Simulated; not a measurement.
# TiI3: parallel and opposed starts, part 2 of 2

Does TiI3 prefer parallel or opposed moments?

Plane-wave spin-polarised DFT; first run at PBEsol with U = 3 eV on Ti d; each input names its own settings.

So far, largest site moment (μB): step 2 (start 1: ferro ++) 0.938; step 3 (start 2: antiferro +−) 0.876.

In doubt: warnings of the run leave room for a lower electronic state (step 5), so energies may not be the lowest and differences between runs may mislead; couplings from runs with rigid moments are approximate, which bears on exchange couplings and what follows from them.

### 4. Run 3 (antiferro q=(0,0,1/2) +−+−)

Level of this step: PBEsol with U = 3 eV on Ti d; plane-wave spin-polarised DFT, collinear, default PAW files, self-consistent single point.

Wavevectors q are in fractions of the reciprocal vectors of the first cell as typed.

To compare like with like, the orbital state of the lowest run so far is carried over.

This order needs a doubled cell of 16 atoms.

input.yaml reads:

```yaml
crystal:
  lattice:
    - [6.4171063658, -3.6983141586, 0.0]
    - [6.4171063658, 3.6983141586, 0.0]
    - [-0.0306598166, 0.0, 13.0310416856]
  atoms:
    - { symbol: Ti, position: [0.0, 0.0, 0.25], spin: 1.0 }
    - { symbol: Ti, position: [0.0, 0.0, 0.75], spin: -1.0 }
    - { symbol: Ti, position: [0.0, 0.0, 0.0], spin: 1.0 }
    - { symbol: Ti, position: [0.0, 0.0, 0.5], spin: -1.0 }
    - { symbol: I, position: [0.99956565, 0.30696468, 0.37463203] }
    - { symbol: I, position: [0.99956565, 0.30696468, 0.87463203] }
    - { symbol: I, position: [0.69226914, 0.30773086, 0.125] }
    - { symbol: I, position: [0.69226914, 0.30773086, 0.625] }
    - { symbol: I, position: [0.30696468, 0.99956565, 0.12463203] }
    - { symbol: I, position: [0.30696468, 0.99956565, 0.62463203] }
    - { symbol: I, position: [0.69303532, 0.00043435, 0.37536797] }
    - { symbol: I, position: [0.69303532, 0.00043435, 0.87536797] }
    - { symbol: I, position: [0.30773086, 0.69226914, 0.375] }
    - { symbol: I, position: [0.30773086, 0.69226914, 0.875] }
    - { symbol: I, position: [0.00043435, 0.69303532, 0.12536797] }
    - { symbol: I, position: [0.00043435, 0.69303532, 0.62536797] }
magnetization:
  spin_polarized: true
kpoints:
  mp_grid: { grid: [6, 6, 3] }
hamiltonian:
  xc: pbesol
  hubbard:
    occupation_matrices:
      a0_more:
        matrix:
          - [0.9585, 0.0106, 0.0003, -0.0006, 0.0151]
          - [0.0106, 0.2244, 0.0017, -0.0013, -0.1115]
          - [0.0003, 0.0017, 0.2241, -0.1112, -0.0013]
          - [-0.0006, -0.0013, -0.1112, 0.2052, -0.0001]
          - [0.0151, -0.1115, -0.0013, -0.0001, 0.2054]
      a0_less:
        matrix:
          - [0.1012, 0.0002, 0.0, 0.0, -0.001]
          - [0.0002, 0.1913, 0.0013, -0.001, -0.0906]
          - [0.0, 0.0013, 0.191, -0.0901, -0.001]
          - [0.0, -0.001, -0.0901, 0.1591, 0.0]
          - [-0.001, -0.0906, -0.001, 0.0, 0.1591]
      a1_more:
        matrix:
          - [0.9585, 0.0105, -0.0002, -0.0006, -0.0151]
          - [0.0105, 0.2244, -0.0017, -0.0013, 0.1115]
          - [-0.0002, -0.0017, 0.2241, 0.1112, -0.0013]
          - [-0.0006, -0.0013, 0.1112, 0.2052, 0.0001]
          - [-0.0151, 0.1115, -0.0013, 0.0001, 0.2054]
      a1_less:
        matrix:
          - [0.1012, 0.0002, 0.0, 0.0, 0.001]
          - [0.0002, 0.1913, -0.0013, -0.001, 0.0906]
          - [0.0, -0.0013, 0.191, 0.0901, -0.001]
          - [0.0, -0.001, 0.0901, 0.1591, 0.0]
          - [0.001, 0.0906, -0.001, 0.0, 0.1591]
    sites:
      - { site: 0, l: d, u_eff: 3.0, starting_ns: [{ spin: up, occupation_matrix: a0_more }, { spin: down, occupation_matrix: a0_less }] }
      - { site: 1, l: d, u_eff: 3.0, starting_ns: [{ spin: up, occupation_matrix: a0_less }, { spin: down, occupation_matrix: a0_more }] }
      - { site: 2, l: d, u_eff: 3.0, starting_ns: [{ spin: up, occupation_matrix: a1_more }, { spin: down, occupation_matrix: a1_less }] }
      - { site: 3, l: d, u_eff: 3.0, starting_ns: [{ spin: up, occupation_matrix: a1_less }, { spin: down, occupation_matrix: a1_more }] }
    projectors: ortho-atomic
scf:
  occupations: { method: fermi_dirac, width: 0.02 }
  lower_state_search: "off"
checkpoint:
  write: ground.run
  compress: false
  write_wavefunctions: false
  write_every: 100000
```

On the command line:

```
$ dft run input.yaml --threads 4 --pin off --max-ram 8192MiB --backend cpu --events-out ev --progress --plain --runs-dir out
```

Numbers of over 12 decimals in the logs are rounded to 6 here.

The log of the run:

```text
[...]
SCF iter  17: F=—  HF=-99086.593271 eV  |F-HF|=—  |Δ(HF+E_count)|=   8.20e-6  Δρ=2.26e-5 (↑2.26e-5 ↓2.26e-5)  dr2=2.10e-6  dr2_m=1.56e-6  M=0.000 μB ∫|m|=4.619 μB  β_m=0.09  ethr=9.01e-10  ⟨swp⟩=2.1  Hψ=14227  notcnv=0  defer=1344
SCF iter  18: F=—  HF=-99086.593248 eV  |F-HF|=—  |Δ(HF+E_count)|=   2.33e-5  Δρ=2.24e-5 (↑2.24e-5 ↓2.24e-5)  dr2=2.06e-6  dr2_m=1.54e-6  M=0.000 μB ∫|m|=4.619 μB  β_m=0.03  ethr=8.32e-10  ⟨swp⟩=3.0  Hψ=15439  notcnv=0  defer=1344
Error: SIGTERM received: cancelled by the caller after 18 completed SCF iterations
```

It took 5 min on 4 threads of Arm Neoverse V2, shared host; peak memory 6.8 GiB.

Residual by cycle:

cycle, log10 residual and a bar from the least value:
```
        1        2.4 ##############################
        3        0.7 ########################
        4       -0.4 ####################
        6       -1.2 ################
        7       -2.3 #############
        9       -3.6 ########
       10       -4.5 ####
       12       -5.6 
       13       -5.6 
       15       -5.6 
       16       -5.6 
       18       -5.7
```

The run was cut off at its time limit.

After 18 cycles the residual stands at 2.1e-6.

The program's message: “Error: SIGTERM received: cancelled by the caller after 18 completed SCF iterations”

### 5. Order 4, typed as ferro ++

A self-consistent run from these starting moments shows which magnetic state they lead to.

The same order again, its shells started from the orbital state of the lowest run.

input.yaml reads:

```yaml
crystal:
  lattice:
    - [6.4171063658, -3.6983141586, 0.0]
    - [6.4171063658, 3.6983141586, 0.0]
    - [-0.0153299083, 0.0, 6.5155208428]
  atoms:
    - { symbol: Ti, position: [0.0, 0.0, 0.5], spin: 1.0 }
    - { symbol: Ti, position: [0.0, 0.0, 0.0], spin: 1.0 }
    - { symbol: I, position: [0.99956565, 0.30696468, 0.74926406] }
    - { symbol: I, position: [0.69226914, 0.30773086, 0.25] }
    - { symbol: I, position: [0.30696468, 0.99956565, 0.24926406] }
    - { symbol: I, position: [0.69303532, 0.00043435, 0.75073594] }
    - { symbol: I, position: [0.30773086, 0.69226914, 0.75] }
    - { symbol: I, position: [0.00043435, 0.69303532, 0.25073594] }
magnetization:
  spin_polarized: true
kpoints:
  mp_grid: { grid: [6, 6, 6] }
hamiltonian:
  xc: pbesol
  hubbard:
    occupation_matrices:
      a0_more:
        matrix:
          - [0.9585, 0.0106, 0.0003, -0.0006, 0.0151]
          - [0.0106, 0.2244, 0.0017, -0.0013, -0.1115]
          - [0.0003, 0.0017, 0.2241, -0.1112, -0.0013]
          - [-0.0006, -0.0013, -0.1112, 0.2052, -0.0001]
          - [0.0151, -0.1115, -0.0013, -0.0001, 0.2054]
      a0_less:
        matrix:
          - [0.1012, 0.0002, 0.0, 0.0, -0.001]
          - [0.0002, 0.1913, 0.0013, -0.001, -0.0906]
          - [0.0, 0.0013, 0.191, -0.0901, -0.001]
          - [0.0, -0.001, -0.0901, 0.1591, 0.0]
          - [-0.001, -0.0906, -0.001, 0.0, 0.1591]
      a1_more:
        matrix:
          - [0.9585, 0.0105, -0.0002, -0.0006, -0.0151]
          - [0.0105, 0.2244, -0.0017, -0.0013, 0.1115]
          - [-0.0002, -0.0017, 0.2241, 0.1112, -0.0013]
          - [-0.0006, -0.0013, 0.1112, 0.2052, 0.0001]
          - [-0.0151, 0.1115, -0.0013, 0.0001, 0.2054]
      a1_less:
        matrix:
          - [0.1012, 0.0002, 0.0, 0.0, 0.001]
          - [0.0002, 0.1913, -0.0013, -0.001, 0.0906]
          - [0.0, -0.0013, 0.191, 0.0901, -0.001]
          - [0.0, -0.001, 0.0901, 0.1591, 0.0]
          - [0.001, 0.0906, -0.001, 0.0, 0.1591]
    sites:
      - { site: 0, l: d, u_eff: 3.0, starting_ns: [{ spin: up, occupation_matrix: a0_more }, { spin: down, occupation_matrix: a0_less }] }
      - { site: 1, l: d, u_eff: 3.0, starting_ns: [{ spin: up, occupation_matrix: a1_more }, { spin: down, occupation_matrix: a1_less }] }
    projectors: ortho-atomic
scf:
  occupations: { method: fermi_dirac, width: 0.02 }
  lower_state_search: "off"
checkpoint:
  write: ground.run
  compress: false
  write_wavefunctions: false
  write_every: 100000
```

The log of the run:

```text
[...]
Crystal: 8 atoms, lattice volume = 309.259 Å³
Basis set: ecut = 420 eV, 6041 PW (Γ)
Bands: 77, of which v1, the nominal top of the filled ones, is band 63 counted from 1 (62 counted from 0)
Symmetry: 2 space group operations
k-points: 112 of 216
[...]
Starting moments: Σ|m| = 2 μB on 2 of 8 sites
[...]
Free energy (F): -49543.158489 eV
[...]
Internal energy: -49543.158489 eV  (E = F + TS)
E sigma→0 (E₀):  -49543.158489 eV
Fermi energy:    5.923849 eV
[...]
--- Specified on-site occupations, and those of the state reported ---
  electrons in the specified blocks: 5.2386 specified, 5.1994 found
[...]
Occupation matrices written to <dir>
[key lines of the parts left out:]
SCF converged after 26 iterations
Magnetization: 2.0000 μB (64.0000 up, 62.0000 down)
```

It took 2.9 min on 4 threads; peak memory 3.9 GiB; 11 min of CPU time.

The run ends ferromagnetic, with moments up to 0.930 μB, 8.02 meV an atom above the first run in free energy.

It lies 8.02 meV an atom above the earlier run of this order.

### 6. The states side by side

Lowest of the starts tried; no proof of the ground state. Ranking, by row:

```csv
typed order,final state,order kept,energy over the lowest (meV an atom),energy (meV a magnetic atom),largest moment (μB),net moment (μB a cell),atoms
antiferro +-,antiferromagnetic,yes,0,0,0.876,0,8
ferro ++,ferromagnetic,yes,23.9,95.59,0.938,2,8
```

### 7. Results

- lowest state found: antiferromagnetic (typed antiferro +−)
- largest site moment in that state: 0.876 μB
- net moment a cell in that state: 0 μB
- next state: ferromagnetic, 95.6 meV a magnetic atom higher

In words: Of the runs that finished, the antiferromagnetic state from the start «antiferro +−» lies lowest, with moments up to 0.876 μB, 96 meV a magnetic atom below the next, a ferromagnetic state. A coupling run on the lowest state with moments reads a negative rotation (-1.3 meV a cell at q = (0.33, -0.33, 0.00) of its cell, a point of a coarse mesh), so another order, collinear or not, may lie lower; for orders in the ranking the self-consistent energies outweigh this reading. Some runs did not keep the orbital occupations they were started from; how far that moves their energies was not tested. Not in the ranking, since the run did not finish: «antiferro q=(0,0,1/2) +−+−».

What this leaves open: Only 2 distinct collinear end states were compared; further patterns, canted and longer-period orders are not in the ranking. The cell is a computed entry of a database, at its computed volume; whether it is the phase that this substance takes at low temperature was not checked, so the results belong to this structure alone. The program's own search for lower states was off in the run that this rests on.

[Logs and program files are shortened in this print: banners, set-up blocks, solver, clock and traceback lines can be left out without a mark of their own.]

[Logs are printed without paths, hosts, clocks, repeated set-up lines and the standing remarks that a program may print on its own settings, such as how far it seeks lower states.]

[Hosts, paths, dates, database ids (printed as entryN), source tags and the programs' standing remarks are cut or masked in the printed files.]

[Where a cell is said to come from a database of computed structures, the database is the Materials Project.]
